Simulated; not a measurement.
# The self-interstitial Ti_i (4-fold void) in TiO2 (I4_1/amd) at charge +2

How does the lattice of TiO2 (I4_1/amd) respond to Ti_i (4-fold void) at charge +2, and which states lie at the filling edge? The model is a cell of 96 host atoms with 1 Ti put in.

Main program and level: unnamed code; plane-wave PAW DFT, r2SCAN; relaxation and single points of a defect supercell at fixed charge in a uniform background.

## Step 1: The starting structure

The cell holds 97 atoms: 33 Ti and 64 O. Its edges and angles: a = 10.684 Å, b = 10.684 Å, c = 9.593 Å, α = 90.0°, β = 90.0°, γ = 90.0°. It derives from TiO2 (space group I4_1/amd). Nearest the centre at fractional (0.525, 0.475, 0.410): Ti97 at 0.00 Å, O85 at 1.98 Å, O66 at 1.98 Å, O81 at 1.98 Å, O12 at 1.98 Å, Ti77 at 2.46 Å, Ti8 at 2.46 Å, Ti75 at 2.57 Å. The cell carries charge +2.

Screening for the image-charge correction: ε∞ = (6.86, 6.86, 6.30), ε0 = (65.68, 65.68, 30.22), computed on the host (DFPT, PBEsol, on the r2SCAN cell), and a cell off the functional's own equilibrium shifts the ionic part.

The cell's shortest repeat is 9.6 Å.

Spin is on, and the cell's moment is fixed at 2 μB.

## Step 2: Relaxing the atoms, r2SCAN

Random displacements of about 0.05 Å break the site symmetry at the start, so that the relaxation can reach a distorted minimum if there is one. Forces are taken at one point at (¼, ¼, ¼). The cell holds 2 electrons fewer than the neutral one, with a uniform background that keeps it neutral on the whole. The moment is locked at 2 μB to get this spin state; other moments, where tried, are runs of their own.

Contents of qp2_M2.relax/input.yaml:

```yaml
crystal:
  lattice:
    - [3.77722781, 3.77722781, 0.0]
    - [-3.77722781, 3.77722781, 0.0]
    - [0.0, 0.0, 9.59309384]
  atoms:
    - { symbol: Ti, position: [0.0, 0.0, 0.0] }
    - { symbol: Ti, position: [0.0, 0.5, 0.5] }
    - { symbol: Ti, position: [0.5, 0.0, 0.5] }
    - { symbol: Ti, position: [0.5, 0.5, 0.0] }
    - { symbol: Ti, position: [0.25, 0.25, 0.25] }
    - { symbol: Ti, position: [0.25, 0.75, 0.75] }
    - { symbol: Ti, position: [0.75, 0.25, 0.75] }
    - { symbol: Ti, position: [0.75, 0.75, 0.25] }
    - { symbol: O, position: [0.25, 0.25, 0.45716038] }
    - { symbol: O, position: [0.25, 0.75, 0.95716038] }
    - { symbol: O, position: [0.75, 0.25, 0.95716038] }
    - { symbol: O, position: [0.75, 0.75, 0.45716038] }
    - { symbol: O, position: [0.0, 0.0, 0.20716038] }
    - { symbol: O, position: [0.0, 0.5, 0.70716038] }
    - { symbol: O, position: [0.5, 0.0, 0.70716038] }
    - { symbol: O, position: [0.5, 0.5, 0.20716038] }
    - { symbol: O, position: [0.25, 0.25, 0.04283962] }
    - { symbol: O, position: [0.25, 0.75, 0.54283962] }
    - { symbol: O, position: [0.75, 0.25, 0.54283962] }
    - { symbol: O, position: [0.75, 0.75, 0.04283962] }
    - { symbol: O, position: [0.0, 0.0, 0.79283962] }
    - { symbol: O, position: [0.0, 0.5, 0.29283962] }
    - { symbol: O, position: [0.5, 0.0, 0.29283962] }
    - { symbol: O, position: [0.5, 0.5, 0.79283962] }
  supercell: [2, 2, 1]
  defects:
    - { interstitial: { symbol: Ti, position: [0.525047, 0.474953, 0.409533] } }
total_charge: 2
basis:
  ecutwfc: 500
  xc_grid: 2
hamiltonian:
  xc: r2scan
  pseudopotentials: { kind: paw, paw: { folder: soft_1 } }
kpoints:
  mp_grid: { grid: [1, 1, 1], shift: [0.25, 0.25, 0.25] }
magnetization:
  spin_polarized: true
  initial_magnetization: 2
  spin_locking: { lock_magnetization: hard }
scf:
  occupations: { method: fixed }
  max_iter: 80
output:
  forces: true
  charged_corrections: { epsilon: [6.86, 6.86, 6.3], static_epsilon: [65.68, 65.68, 30.22] }
relax:
  f_tol: 0.02
  max_steps: 80
  random_displacement: { amplitude: 0.05, seed: 8095 }
checkpoint:
  write: "../qp2_M2.relax.run"
  compress: false
  write_wavefunctions: true
  write_every: 100000
```

Command:

```bash
dft run input.yaml --threads 32 --pin off --max-ram 56524MiB --backend cuda --events-out ev --progress --plain --runs-dir out --max-vram 78GiB
```

What it wrote:

```text
[... repeated set-up lines and file paths are left out, and long positions are rounded to six places ...]
Warning: This run holds its total moment fixed (magnetization.spin_locking.lock_magnetization: hard) and mixes its density by anderson or broyden (scf.mixing.algorithm, typed or taken by auto). Slabs  [...]
Engine: dft, aarch64-unknown-linux-gnu
[...]
Pseudopotential: Ti, paw, valence charge 12, recommended cutoff 500 eV (meta_gga), soft_1/Ti.paw
Pseudopotential: O, paw, valence charge 6, recommended cutoff 500 eV (meta_gga), soft_1/O.paw
Functional definition: r2SCAN
[...]
Crystal: 97 atoms, lattice volume = 1094.952 Å³
Basis set: ecut = 500 eV, 27819 PW (Γ), exchange–correlation on 160×160×144 points (8 copies of the dense FFT grid, shifted against one another)
Bands: 487, of which v1, the nominal top of the filled ones, is band 389 counted from 1 (388 counted from 0)
[...]
relax step   1: F+E_penalty+E_count = -119203.08115969 eV  Δ(F+E_penalty+E_count) = +0.000e0 eV  max|allowed force component| = 5.134e0 eV/Å  Δτ_max = 0.0000 Å  (14 SCF iters, dr2 threshold 1.00e-5 eV [...]
[... the SCF cycles and remarks between the steps are left out from here to the last step ...]
relax step   7: F+E_penalty+E_count = -119208.31687808 eV  Δ(F+E_penalty+E_count) = -1.366e-2 eV  max|allowed force component| = 5.241e-1 eV/Å  Δτ_max = 0.0745 Å  (14 SCF iters, accepted)
relax step  10: F+E_penalty+E_count = -119208.36518876 eV  Δ(F+E_penalty+E_count) = -7.278e-3 eV  max|allowed force component| = 8.387e-2 eV/Å  Δτ_max = 0.0142 Å  (13 SCF iters, accepted)
[...]
SCF 12 converged in 11 iterations: F = -119208.368771 eV  dr2 = 4.51e-8
[...]
relax step  13: F+E_penalty+E_count = -119208.36994923 eV  Δ(F+E_penalty+E_count) = -8.350e-4 eV  max|allowed force component| = 1.649e-2 eV/Å  Δτ_max = 0.0074 Å  (10 SCF iters, accepted)
[...]
```

Wall time 23 s (1 × NVIDIA GB200 with 32 threads of Arm Neoverse V2, shared host); peak memory 3.1 GiB; 75 s of CPU time.

Step by step:

```
step  energy less that of the first step (eV)  largest force component (eV/Å)
   1                                   0.0000                          5.1343
   2                                  -3.8921                          1.8241
   3                                  -4.8852                          0.7012
   4                                  -5.0422                          0.3867
   5                                  -5.2221                          0.4320
   6                                  -5.1746                          0.4656
   7                                  -5.2357                          0.5241
   8                                  -5.2768                          0.1058
   9                                  -5.2634                          0.2870
  10                                  -5.2840                          0.0839
  11                                  -5.2880                          0.0366
  12                                  -5.2876                          0.0557
  13                                  -5.2888                          0.0165
```

Relaxation steps 6, 9, 12 were tried and not accepted.

The atoms that moved most (Å, from the sites as typed, ahead of the random displacement, the mean shift of all atoms taken out):

```
atom      dx      dy      dz  length
Ti97  -0.374  -0.004   0.327   0.497
 O85   0.004   0.001   0.335   0.335
 O43   0.204   0.001  -0.125   0.239
 O66  -0.195   0.001  -0.125   0.232
Ti50   0.126  -0.163   0.010   0.207
Ti75   0.128   0.160   0.009   0.205
Ti27  -0.118  -0.163   0.010   0.202
Ti74  -0.120   0.160   0.009   0.200
```

The largest force component ends at 0.0165 eV/Å, within the tolerance of 0.02 eV/Å. The energy fell by 5.29 eV, counted from the randomly displaced start.

Neighbours of Ti97 at the end:

```
atom  distance (Å)
 O66         1.881
 O43         1.881
 O85         1.933
 O12         1.951
 O81         1.952
 Ti8         2.750
Ti77         2.757
Ti27         2.922
Ti50         2.922
Ti75         2.927
Ti74         2.927
```

## Step 3: Single point

The relaxed structure is kept and the sampling changed to a 2×2×2 shifted mesh. This run also reports how far each state near the gap is spread, and the spin density at the nuclei.

The sampling is now a 2×2×2 shifted mesh.

Contents of qp2_M2.point/input.yaml:

```yaml
crystal:
  checkpoint: "../qp2_M2.relax.run"
  host: checkpoint
total_charge: 2
basis:
  ecutwfc: 500
  xc_grid: 2
hamiltonian:
  xc: r2scan
  pseudopotentials: { kind: paw, paw: { folder: soft_1 } }
kpoints:
  mp_grid: { grid: [2, 2, 2], shift: [0.5, 0.5, 0.5] }
magnetization:
  spin_polarized: true
  initial_magnetization: 2
  spin_locking: { lock_magnetization: hard }
scf:
  occupations: { method: fermi_dirac, width: 0.01 }
  max_iter: 80
output:
  forces: true
  eigenvalues: true
  charged_corrections:
    epsilon: [6.86, 6.86, 6.3]
    static_epsilon: [65.68, 65.68, 30.22]
    defect_position: [0.525047, 0.474953, 0.409533]
  eigenstates: { localisation: true }
  populations: true
  efg: {}
  band_densities: [{ bands: [v1, v1] }, { bands: [c1, c1] }]
  write_density: true
  write_potential: true
  volumetric_format: npy
checkpoint:
  read: "../qp2_M2.relax.run"
  write: "../qp2_M2.point.run"
  compress: false
  write_wavefunctions: false
  write_every: 100000
```

What it wrote:

```text
[...]
crystal.checkpoint: the structure is that of <dir>, a `relax` run, at its step 13: its result, under r2scan at a charge of 2 e; 97 atoms read, 0 with a starting moment; crystal.structure_sha256 for th [...]
[...]
Crystal: 97 atoms, lattice volume = 1094.952 Å³
Basis set: ecut = 500 eV, 27819 PW (Γ), exchange–correlation on 160×160×144 points (8 copies of the dense FFT grid, shifted against one another)
Bands: 487, of which v1, the nominal top of the filled ones, is band 389 counted from 1 (388 counted from 0)
[...]
k-points: 4 of 8 (time reversal used)
[...]
SCF iter   1: F=—  HF=-119208.345445 eV  |F-HF|=—  |Δ(HF+E_count)|=         —  Δρ=6.65e-4 (↑6.65e-4 ↓6.94e-5)  dr2=1.09e-2  dr2_τ=1.14e-4  dr2_m=1.14e-3  M=2.000 μB ∫|m|=2.424 μB  β_m=1.20  ethr=1.40e [...]
[...]
SCF 1 converged in 11 iterations: F = -119208.350434 eV  dr2 = 1.95e-8
[...]
SCF converged after 11 iterations
[...]
--- Löwdin populations: 97 sites ---
[...]
spilling = 0.003194 (of n_electrons = 778.000000)
--- Band densities, each state counted as filled ---
[...]
```

Wall time 14 s (1 × NVIDIA GB200 with 32 threads); peak memory 3.9 GiB; 3.3 min of CPU time.

Under r2SCAN at a 2×2×2 shifted mesh the largest force component on this structure is 0.06 eV/Å.

From eigenstates.tsv, first k-point; energies on the run's zero. The participation number counts the atoms that a state is spread over, of 97; bands count from 0.

```
spin  band  energy (eV)  occupation  participation  largest share on  share
down   382        6.773        1.00           31.6               O96   0.08
down   383        6.799        1.00           36.2               O85   0.07
down   384        6.814        1.00           36.4               O37   0.06
down   385        6.848        1.00           37.8               O17   0.05
down   386        6.939        1.00           24.5               O21   0.07
down   387        6.993        1.00           32.4               O70   0.05
down   388       10.068        0.00           45.3              Ti78   0.04
down   389       10.165        0.00           42.8              Ti74   0.05
down   390       10.404        0.00           40.8               Ti4   0.05
down   391       10.452        0.00           14.7              Ti97   0.14
down   392       10.502        0.00           29.5              Ti74   0.07
  up   384        6.817        1.00           37.0               O37   0.06
  up   385        6.854        1.00           37.8               O17   0.05
  up   386        6.944        1.00           24.3               O21   0.07
  up   387        7.000        1.00           32.3               O70   0.05
  up   388        9.679        1.00            5.8              Ti97   0.31
  up   389        9.944        1.00           38.3              Ti78   0.04
  up   390       10.053        0.03           37.5              Ti74   0.05
  up   391       10.285        0.00           39.6               Ti4   0.06
  up   392       10.406        0.00           28.8              Ti97   0.07
  up   393       10.441        0.00           36.1               Ti5   0.06
  up   394       10.485        0.00           28.8              Ti31   0.06
```

The largest moments in the atoms' spheres: Ti97 0.29, Ti8 0.17, Ti77 0.16, Ti6 0.03, Ti7 0.03, Ti79 0.03 μB.

Isotropic hyperfine couplings from the contact spin densities (Fermi contact term with core polarisation, no dipolar part), the largest:

```
atom  isotope  distance from the centre (Å)  contact spin density (e/Å³)  A (MHz)
Ti97     47Ti                          0.49                       -0.414      7.7
 Ti8     47Ti                          2.57                       -0.271      5.1
Ti77     47Ti                          2.57                       -0.255      4.8
 O85      17O                          1.66                      -0.0747      3.4
Ti73     47Ti                          4.09                      -0.0700      1.3
 Ti6     47Ti                          5.51                      -0.0553      1.0
 Ti7     47Ti                          5.25                      -0.0552      1.0
Ti30     47Ti                          6.89                      -0.0550      1.0
Ti55     47Ti                          6.24                      -0.0550      1.0
Ti78     47Ti                          5.52                      -0.0545      1.0
```

From the caveats of place-levels on the r2SCAN run of this state at a 2×2×2 shifted mesh, each cut to its opening words:

- charge +2 (2 μB): it parts from the run at its places by a charge that spreads by about 5.1 Å along one vector (1.9 Å or more is wide), by its potential at epsilon [6.86, 6.86, [...]
- charge +2 (2 μB): a band-filling correction moves a carrier to the host's band edge, which changes its energy by -0.342 eV
- charge +2 (2 μB): its displacements don't fall off away from the defect: farther atoms stand 0.021 Å off the host's places
- charge +2 (2 μB): flagged: stability check not made

## Step 4: Summary of results

- charge: +2
- total moment: 2.00 μB, locked in the input
- energy gained in the first finished relaxation of this state as set up: 5.29 eV, from the start as set up
- largest displacement from the places given at the start: 0.50 Å
- neighbours of Ti97: O 1.88, O 1.88, O 1.93, O 1.95, O 1.95, Ti 2.75, Ti 2.76 Å
- states at the filling edge: filled in part
- largest moment in an atom's sphere: 0.29 μB on Ti97

**Reading.** At charge +2 the cell relaxes by 5.29 eV from its start (a figure that depends in part on that start) in its first finished relaxation; after the last one (r2SCAN) atoms stand up to 0.50 Å from the places given at the start. place-levels (r2SCAN) holds charge +2 at 2 μB (lowest) and 0 μB (0.13 eV over the lowest), and puts (+3/+2) at 2.54 eV (with band filling) (no change of the lowest state) and (+2/+1) at 2.56 eV (with band filling) (no change of the lowest state) above the valence top, with a gap of 2.54 eV. The energy fell by 5.289 eV from the randomly displaced start; against the sites as typed, Ti97 ends farthest off, by 0.50 Å, once the mean shift is taken out. Against a neutral run at the same places, place-levels reads the difference in charge as wide (5.14 Å where it is widest against the cell, wide from 1.85 Å); the carrier so read can be that of either run. Under r2SCAN at a 2×2×2 shifted mesh, some levels at the filling edge are filled in part, under a smearing of 0.01 eV. Under r2SCAN at a 2×2×2 shifted mesh, the place-levels run that reads this state adds a band-filling term of -0.34 eV, which it does where it finds carriers beyond a band edge of the host. Under r2SCAN the spin or a carrier reads as spread out; as far as it is, those hyperfine couplings shrink as the cell grows and aren't those of a centre alone. What this leaves open: r2SCAN makes the gap too small and tends to spread out bound carriers.

[Logs are printed without paths, hosts, clocks, repeated set-up lines and the standing remarks that a program may print on its own settings, such as how far it seeks lower states.]

[Hosts, paths, dates, database ids (printed as entryN), source tags and the programs' standing remarks are cut or masked in the printed files.]

[A defect's name tells the site on which it was built; relaxed atoms can leave that site.]

[For some hosts the program warned that the k-mesh of the response run may be too coarse for force constants and the static dielectric constant; such warnings are not shown here.]
